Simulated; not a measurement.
Computed results, one entry a study.

```
! title: PbS (Galena, Fm-3m): phonons and vibrational spectra
! method: DFT PBE, scalar-relativistic, plane waves, PAW; PAW set soft_1
! program: unnamed code
! settings of one run: cutoff 420 eV, 10×10×10 k-mesh, fixed occupations, PAW set soft 1
! cost: 3 runs, 71 s in all on 4 threads of Intel Xeon at 2.50GHz (Skylake/Cascade Lake), shared host (the runs of this entry)
! notes: The database entry behind the starting cell differs from later determinations by our own check (about 0.1 % short). In doubt: the program warns that the response may not be converged on this k-mesh (in some of the runs), which bears on the force constants and all frequencies. The program’s warnings: field response mesh resolution. Spin-orbit coupling is left out, which can matter for the heavy elements here. With the macroscopic field of the longitudinal modes the top of the zone-centre spectrum lies at 204 cm⁻¹, against 41 cm⁻¹ without it. These are harmonic frequencies at zero temperature: [rest of the remark cut]
! space group after relaxation (within 0.01 Å): Fm-3m
! volume per atom: 27.1 Å³
! gap on the k-mesh: 0.501 eV
! highest optical mode at the zone centre (no LO-TO term): 41.4 cm⁻¹
! top of the zone-centre spectrum with the field: 204 cm⁻¹
! lowest optical zone-centre mode: 41.4 cm⁻¹
! imaginary modes at Γ (the only wavevector solved): none
CELL_PARAMETERS angstrom
0.00000 3.00457 3.00457
3.00457 0.00000 3.00457
3.00457 3.00457 0.00000
ATOMIC_POSITIONS crystal
Pb 0.00000 0.00000 0.00000
S 0.50000 0.50000 0.50000
```

[Logs are printed without paths, hosts, clocks, repeated set-up lines and the standing remarks that a program may print on its own settings, such as how far it seeks lower states.]

[Hosts, paths, dates, database ids (printed as entryN), source tags and the programs' standing remarks are cut or masked in the printed files.]
